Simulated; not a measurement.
# V_O (site 2) in K2MoO4 (C2/m): charge-transition levels and formation energies

Charge states of V_O (site 2) in K2MoO4 (C2/m), set against the band edges. Model: a cell of 56 host atoms with 1 O taken out.

Program: an electronic-structure code. Level of theory: place-levels on PBEsol runs: charge-transition levels and formation energies with image-charge correction and potential alignment at the atomic sites. Results are calculated unless marked as measured.

### 1. Starting point

The cell holds 55 atoms: 16 K, 8 Mo and 31 O. Its edges and angles: a = 9.638 Å, b = 11.282 Å, c = 13.703 Å, α = 44.1°, β = 91.4°, γ = 81.4°. It derives from K2MoO4 (space group C2/m). Nearest the centre at fractional (0.637, 0.725, 0.363): Mo23 at 1.77 Å, K15 at 2.65 Å, K11 at 2.75 Å, O36 at 2.90 Å, O29 at 2.90 Å, O54 at 2.94 Å, K5 at 3.19 Å, K8 at 3.19 Å.

Screening for the image-charge correction: ε∞ = (2.71, 2.75, 2.72), ε0 = principal values (5.40, 6.49, 13.84), from a response run on this crystal (DFPT, PBEsol) at that run's own cell.

The cell's shortest repeat is 9.6 Å.

### 2. What was run first

Levels follow from differences of total energies between charge states, each relaxed by itself.

Random displacements of about 0.05 Å break the site symmetry at the start, so that the relaxation can reach a distorted minimum if there is one. Forces are taken at one point at (¼, ¼, ¼). The cell holds 1 electron more than the neutral one, with a uniform background that keeps it neutral on the whole. The electron count is odd, so at least one spin is unpaired; this run locks the moment at 1 μB.

The sampling was tested on the host first: at the k-points planned (1x1x1 shifted 0.25 0.25 0.25) its energy lies 0.000 eV an atom from the dense-mesh value, under the bound of 0.02 eV set for this test; that bounds the host's error, not the defect's.

One state's input; the others differ in charge, spin, start and seed, and in occupations where the table says so.

File qm1_M1.relax/input.yaml:

```yaml
crystal:
  lattice:
    - [-3.24276049, 6.0559037, 6.76040207]
    - [9.04886798, 0.0, 6.73828767]
    - [12.29162847, 6.0559037, -0.0221144]
  atoms:
    - { symbol: K, position: [0.13761593, 0.62723073, 0.36238407] }
    - { symbol: K, position: [0.13761593, 0.62723073, 0.86238407] }
[... 2 atom lines left out ...]
    - { symbol: K, position: [0.36238407, 0.87276927, 0.13761593] }
[... 2 atom lines left out ...]
    - { symbol: K, position: [0.86238407, 0.37276927, 0.63761593] }
[... 2 atom lines left out ...]
    - { symbol: K, position: [0.70372179, 0.54731594, 0.29627821] }
[... 3 atom lines left out ...]
    - { symbol: K, position: [0.79627821, 0.95268406, 0.20372179] }
[... 1 atom line left out ...]
    - { symbol: Mo, position: [0.47504714, 0.29941831, 0.02495286] }
    - { symbol: Mo, position: [0.47504714, 0.29941831, 0.52495286] }
[... 1 atom line left out ...]
    - { symbol: Mo, position: [0.97504714, 0.79941831, 0.52495286] }
[... 2 atom lines left out ...]
    - { symbol: Mo, position: [0.52495286, 0.70058169, 0.47504714] }
[... 1 atom line left out ...]
    - { symbol: O, position: [0.41436176, 0.51096924, 0.34694589] }
[... 1 atom line left out ...]
    - { symbol: O, position: [0.91436176, 0.01096924, 0.34694589] }
[... 1 atom line left out ...]
    - { symbol: O, position: [0.34694589, 0.72772311, 0.41436176] }
[... 6 atom lines left out ...]
    - { symbol: O, position: [0.58563824, 0.48903076, 0.65305411] }
[... 2 atom lines left out ...]
    - { symbol: O, position: [0.65305411, 0.27227689, 0.08563824] }
    - { symbol: O, position: [0.65305411, 0.27227689, 0.58563824] }
[... 5 atom lines left out ...]
    - { symbol: O, position: [0.86343408, 0.77532748, 0.13656592] }
[... 1 atom line left out ...]
    - { symbol: O, position: [0.47534799, 0.14239928, 0.02465201] }
[... 2 atom lines left out ...]
    - { symbol: O, position: [0.97534799, 0.64239928, 0.52465201] }
    - { symbol: O, position: [0.02465201, 0.35760072, 0.47534799] }
[... 1 atom line left out ...]
    - { symbol: O, position: [0.52465201, 0.85760072, 0.47534799] }
    - { symbol: O, position: [0.52465201, 0.85760072, 0.97534799] }
  host:
    repeats: [1, 1, 1]
    atoms:
      - { symbol: K, position: [0.13761593, 0.62723073, 0.36238407] }
      - { symbol: K, position: [0.13761593, 0.62723073, 0.86238407] }
      # ... 54 more atoms of the perfect host
total_charge: -1
basis:
  ecutwfc: 420
  xc_grid: 2
hamiltonian:
  xc: pbesol
kpoints:
  mp_grid: { grid: [1, 1, 1], shift: [0.25, 0.25, 0.25] }
magnetization:
  spin_polarized: true
  initial_magnetization: 1
  spin_locking: { lock_magnetization: hard }
scf:
  occupations: { method: fixed }
  max_iter: 60
output:
  forces: true
  charged_corrections:
    epsilon: [2.71, 2.75, 2.72]
    static_epsilon: [[6.43, 0.0, -0.24], [0.0, 13.84, 0.0], [-0.24, 0.0, 5.46]]
    defect_position: [0.636566, 0.724673, 0.363434]
relax:
  f_tol: 0.02
  max_steps: 80
  random_displacement: { amplitude: 0.05, seed: 2632 }
checkpoint:
  write: "../qm1_M1.relax.run"
  compress: false
  write_wavefunctions: true
  write_every: 100000
```

On the command line:

```sh
dft run input.yaml --threads 4 --pin off --max-ram 7536MiB --backend cpu --events-out ev --progress --plain --runs-dir out
```

The relaxed structure is kept and the sampling changed to a 2×2×2 shifted mesh.

The run of this state that the levels use, under PBEsol:

File qm1_M1.point/input.yaml:

```yaml
crystal:
  checkpoint: "../qm1_M1.relax.run"
  host: checkpoint
total_charge: -1
basis:
  ecutwfc: 420
  xc_grid: 2
hamiltonian:
  xc: pbesol
kpoints:
  mp_grid: { grid: [2, 2, 2], shift: [0.5, 0.5, 0.5] }
magnetization:
  spin_polarized: true
  initial_magnetization: 1
  spin_locking: { lock_magnetization: hard }
scf:
  occupations: { method: fermi_dirac, width: 0.01 }
  max_iter: 60
output:
  forces: true
  eigenvalues: true
  charged_corrections:
    epsilon: [2.71, 2.75, 2.72]
    static_epsilon: [[6.43, 0.0, -0.24], [0.0, 13.84, 0.0], [-0.24, 0.0, 5.46]]
    defect_position: [0.636566, 0.724673, 0.363434]
  eigenstates: { localisation: true }
  populations: true
  efg: {}
checkpoint:
  read: "../qm1_M1.relax.run"
  write: "../qm1_M1.point.run"
  compress: false
  write_wavefunctions: false
  write_every: 100000
```

Relaxations under PBEsol at one point at (¼, ¼, ¼); times on 4 threads of Arm Neoverse V1, shared host:

```
charge  moment (μB)  occupations    outcome  steps  largest displacement against the far atoms (Å)     time
    −1            1        fixed  converged     13                                            0.32  9.3 min
     0            0        fixed  converged      6                                            0.26     77 s
    +1            1        fixed  converged      6                                            0.36    3 min
    +2            0        fixed  converged     19                                            1.85  4.1 min
```

Single points under PBEsol at a 2×2×2 shifted mesh; times on 4 threads of Arm Neoverse V1, shared host:

```
charge  moment (μB)  occupations    outcome     time
    −1            1  fermi-dirac  converged  4.1 min
     0            0  fermi-dirac  converged     77 s
    +1            1  fermi-dirac  converged    3 min
    +2            0  fermi-dirac  converged     82 s
```

Distances (Å) from the ideal centre to the nearest atoms after relaxation with PBEsol:

```
charge  moment (μB)       1.       2.      3.      4.      5.      6.
    −1            1  Mo 1.93   K 2.61  O 2.73  O 2.77  K 2.77  O 3.13
     0            0  Mo 1.93   K 2.61  O 2.73  O 2.74  K 2.79  O 3.11
    +1            1  Mo 1.84   O 2.74  K 2.75  O 2.77  K 2.87  O 3.09
    +2            0   O 1.29  Mo 1.64  O 2.06  K 2.70  O 2.78  O 3.16
```

### 3. Levels against the band edges, PBEsol

A charged cell interacts with its images and the background, and its potential has another zero than the host's. place-levels removes the first by a point-charge model, screened by the static dielectric constant since the ions have relaxed around the charge, and the second by comparing potentials at atoms far from the defect.

The host is a run of the defect-free crystal in the same cutoffs, grids and k-points, so that basis and sampling errors cancel in part in the differences. Its band edges come from a run of the primitive cell that searches the zone for them. The host is run in a cell of 28 atoms on a matching mesh. Chemical potentials are energies per atom of O (O2 molecule), run with the same functional and cutoff.

File levels.point.yaml:

```yaml
host:
  run: host.point.run
  levels_from: { run: edges.point.run }
states: [qm1_M1.point.run, q0.point.run, qp1_M1.point.run, qp2.point.run]
geometry_from:
  qm1_M1.point.run: qm1_M1.relax.run
  q0.point.run: q0.relax.run
  qp1_M1.point.run: qp1_M1.relax.run
  qp2.point.run: qp2.relax.run
  host.point.run: host.relax.run
chemical_potentials:
  O:
    energy: -558.282649
    dataset: "<sha256 of the dataset>"
epsilon: [2.71, 2.75, 2.72]
static_epsilon:
  - [6.43, 0.0, -0.24]
  - [0.0, 13.84, 0.0]
  - [-0.24, 0.0, 5.46]
vertical:
  - { from: qm1_M1.point.run, to: qm1_M1.point_neutral.run }
  - { from: qp1_M1.point.run, to: qp1_M1.point_neutral.run }
  - { from: qp2.point.run, to: qp2.point_neutral.run }
```

On the command line:

```sh
dft place-levels levels.point.yaml -- --threads 4 --pin off --max-ram 7536MiB
```

Numbers of over 12 decimals in the logs are rounded to 6 here.

Log:

```text
[... repeated set-up lines and file paths are left out, and long positions are rounded to six places ...]
(+2/+1) 2.991 eV above the valence edge, 1.336 eV under the conduction edge; not on the lower envelope
(+1/0) 2.086 eV above the valence edge, 2.242 eV under the conduction edge; not on the lower envelope
(0/-1) 4.328 eV above the valence edge (+4.494 eV without the band-filling correction), 0.000 eV under the conduction edge
(+2/0) 2.538 eV above the valence edge, 1.789 eV under the conduction edge: charges between them are lowest nowhere
formation energy of charge +2: -0.037 eV with the Fermi level at the valence edge
formation energy of charge +1: +2.955 eV with the Fermi level at the valence edge
formation energy of charge 0: +5.040 eV with the Fermi level at the valence edge
formation energy of charge -1: +9.368 eV with the Fermi level at the valence edge
vertical -1 to 0: no energy, since no alignment is typed
  the change from vertical[0].from (qm1_M1.point.run) to vertical[0].to (qm1_M1.point_neutral.run): by its potential at epsilon [2.71, 2.75, 2.72] it stands at 0.556 0.739 0.450, with an rms radius of about 3.9 Å (2.3 1.9 2.5 Å across the planes of the cell's [...]
vertical +1 to 0: no energy, since no alignment is typed
  the change from vertical[1].from (qp1_M1.point.run) to vertical[1].to (qp1_M1.point_neutral.run): by its potential at epsilon [2.71, 2.75, 2.72] it stands at 0.560 0.731 0.441, with an rms radius of about 1.0 Å (0.5 0.6 0.5 Å across the planes of the cell's [...]
vertical +2 to 0: no energy, since no alignment is typed
  the change from vertical[2].from (qp2.point.run) to vertical[2].to (qp2.point_neutral.run): by its potential at epsilon [2.71, 2.75, 2.72] it stands at 0.508 0.470 0.496, with an rms radius of about 3.5 Å (1.9 2.3 1.9 Å across the planes of the cell's [...]
  edges by pbesol of host.levels_from (edges.point.run), its mesh sampled to repeats of 29.99 Å (the valence edge +0.050 eV and the conduction edge -0.052 eV from those of the host's own run), gap 4.328 eV; the host is sampled to repeats of 19.28 Å
  the defect's cells are sampled to repeats of 19.28 Å, like sampling
  charge +2: -80870.0794 eV with its correction of +0.733 eV, at epsilon [[6.43, 0, -0.24], [0, 13.84, 0], [-0.24, 0, 5.46]], aligned at sites: -0.1341 eV, mean over 27 atomic sites at or beyond 4.82 Å from the defect at [0.6366, 0.7247, 0.3634], with [...]
  charge +1: -80863.5344 eV with its correction of +0.172 eV, at epsilon [[6.43, 0, -0.24], [0, 13.84, 0], [-0.24, 0, 5.46]], aligned at sites: -0.0785 eV, mean over 28 atomic sites at or beyond 4.82 Å from the defect at [0.6366, 0.7247, 0.3634], with [...]
  charge 0: +0.000 eV for its dipole among its images, +0.000 omitted
  charge -1: -80849.8466 eV with its correction of +0.258 eV, at epsilon [[6.43, 0, -0.24], [0, 13.84, 0], [-0.24, 0, 5.46]], aligned at sites: -0.0074 eV, mean over 28 atomic sites at or beyond 4.82 Å from the defect at [0.6366, 0.7247, 0.3634], with [...]
  states[0] (qm1_M1.point.run): levels filled in part (TS 0.006 eV): its energy is of no whole electron's
  of states[3] (qp2.point.run): it parts from the run at its places by a charge that spreads by about 2.3 Å along one vector (1.3 Å or more is wide), by its potential at epsilon [2.71, 2.75, 2.72], taken for that of held ions (one typed too small widens it), [...]
  of states[2] (qp1_M1.point.run): its displacements don't fall off away from the defect: farther atoms stand 0.07 Å off the host's places. [...]
  of states[1] (q0.point.run): its displacements don't fall off away from the defect: farther atoms stand 0.015 Å off the host's places. [...]
  of states[0] (qm1_M1.point.run): it parts from the run at its places by a charge that spreads by about 2.5 Å along one vector (1.6 Å or more is wide), by its potential at epsilon [2.71, 2.75, 2.72], taken for that of held ions (one typed too small widens [...]
  vertical[0].from (qm1_M1.point.run): levels filled in part (TS 0.006 eV): its energy is of no whole electron's
  of vertical[0].from (qm1_M1.point.run): its displacements don't fall off away from the defect: farther atoms stand 0.05 Å off the host's places. [...]
  of vertical[0].to (qm1_M1.point_neutral.run): its displacements don't fall off away from the defect: farther atoms stand 0.05 Å off the host's places. [...]
  of vertical[1].from (qp1_M1.point.run): its displacements don't fall off away from the defect: farther atoms stand 0.07 Å off the host's places. [...]
  of vertical[1].to (qp1_M1.point_neutral.run): its displacements don't fall off away from the defect: farther atoms stand 0.07 Å off the host's places. [...]
  of vertical[2].from (qp2.point.run): it parts from the run at its places by a charge that spreads by about 2.3 Å along one vector (1.3 Å or more is wide), by its potential at epsilon [2.71, 2.75, 2.72], taken for that of held ions (one typed too small [...]
  vertical[2].to (qp2.point_neutral.run): levels filled in part (TS 0.021 eV): its energy is of no whole electron's
```

Wall time 0.53 s (4 threads of Arm Neoverse V1, shared host).

Under PBEsol the gap is 4.33 eV, (+2/+1) 2.99, (+1/0) 2.09, (0/−1) 4.33 (with band filling) eV; the steps are inverted, so the lowest state changes at (+2/0) 2.54 eV.

Levels between the charges placed, in eV above the valence top:

```
        gap (eV)  (+2/+1)  (+1/0)  (0/−1)
PBEsol      4.33     2.99    2.09    4.33
```

Corrections by state:

```
charge  moment (μB)  image terms and alignment (eV)  band filling (eV)                                ε used  over the lowest of its charge, as the program ranks them, band filling apart (eV)
    +2          0.0                           0.733                  -  principal values (5.40, 6.49, 13.84)                                                                              0.000
    +1          1.0                           0.172                  -  principal values (5.40, 6.49, 13.84)                                                                              0.000
     0          0.0                           0.000                  -                                     -                                                                              0.000
    −1          1.0                           0.258             -0.167  principal values (5.40, 6.49, 13.84)                                                                              0.000
```

The charged structures listed were also run neutral, and place-levels reads from each pair, by the potential or the spins, how wide the charge is by which they differ; that can be the carrier of either run.

```
charge  rms radius (Å)  spread where it is widest against the cell (Å)  wide from (Å)  reading
    +2             3.5                                            2.29           1.32     wide
    +1             1.0                                            0.61           1.32   narrow
    −1             3.9                                            2.46           1.62     wide
```

The neutral runs of these pairs need not share the spin of the lowest neutral state, and very wide values only mean spread over the cell.

From the program's caveats on the states, each cut to its opening words:

- charge +2: it parts from the run at its places by a charge that spreads by about 2.3 Å along one vector (1.3 Å or more is wide), by its potential at epsilon [2.71, 2.75, [...]
- charge +2: its alignment with the host at atomic sites is doubtful: a part of the defect, O at [0.5247, 0.8576, 0.4753], stands 2.94 Å off the defect's place or the [...]
- charge +2: its alignment with the host at atomic sites is doubtful: the mean over the far sites moves by -0.0670 eV from their farther parts to their nearer, more than [...]
- charge +1 (1 μB): its displacements don't fall off away from the defect: farther atoms stand 0.07 Å off the host's places
- charge 0: its displacements don't fall off away from the defect: farther atoms stand 0.015 Å off the host's places
- charge −1 (1 μB): it parts from the run at its places by a charge that spreads by about 2.5 Å along one vector (1.6 Å or more is wide), by its potential at epsilon [2.71, 2.75, [...]
- charge −1 (1 μB): a band-filling correction moves a carrier to the host's band edge, which changes its energy by -0.167 eV
- charge −1 (1 μB): its displacements don't fall off away from the defect: farther atoms stand 0.05 Å off the host's places

Chemical potentials of the elements' reference phases, run alike. Formation energies (elemental references), with the Fermi level at the valence top and at the conduction bottom (gap 4.33 eV):

```
charge  at valence top (eV)  at conduction bottom (eV)  correction included (eV)
    +2                -0.04                       8.62                      0.73
    +1                 2.95                       7.28                      0.17
     0                 5.04                       5.04                      0.00
    −1                 9.37                       5.04                      0.09
```

```csv
Fermi level (eV),lowest formation energy (eV)
0.00,-0.04
0.39,0.75
0.79,1.54
1.18,2.32
1.57,3.11
1.97,3.89
2.36,4.69
2.76,5.04
3.15,5.04
3.54,5.04
3.93,5.04
4.33,5.04
```

(Continued in part 2 of 2.)

[Logs are printed without paths, hosts, clocks, repeated set-up lines and the standing remarks that a program may print on its own settings, such as how far it seeks lower states.]

[Hosts, paths, dates, database ids (printed as entryN), source tags and the programs' standing remarks are cut or masked in the printed files.]

[Where a table of states has a column of steps, it counts the stored structures, which are thinned; the runs took as many ionic steps or more.]

[A defect's name tells the site on which it was built; relaxed atoms can leave that site.]

[For some hosts the program warned that the k-mesh of the response run may be too coarse for force constants and the static dielectric constant; such warnings are not shown here.]
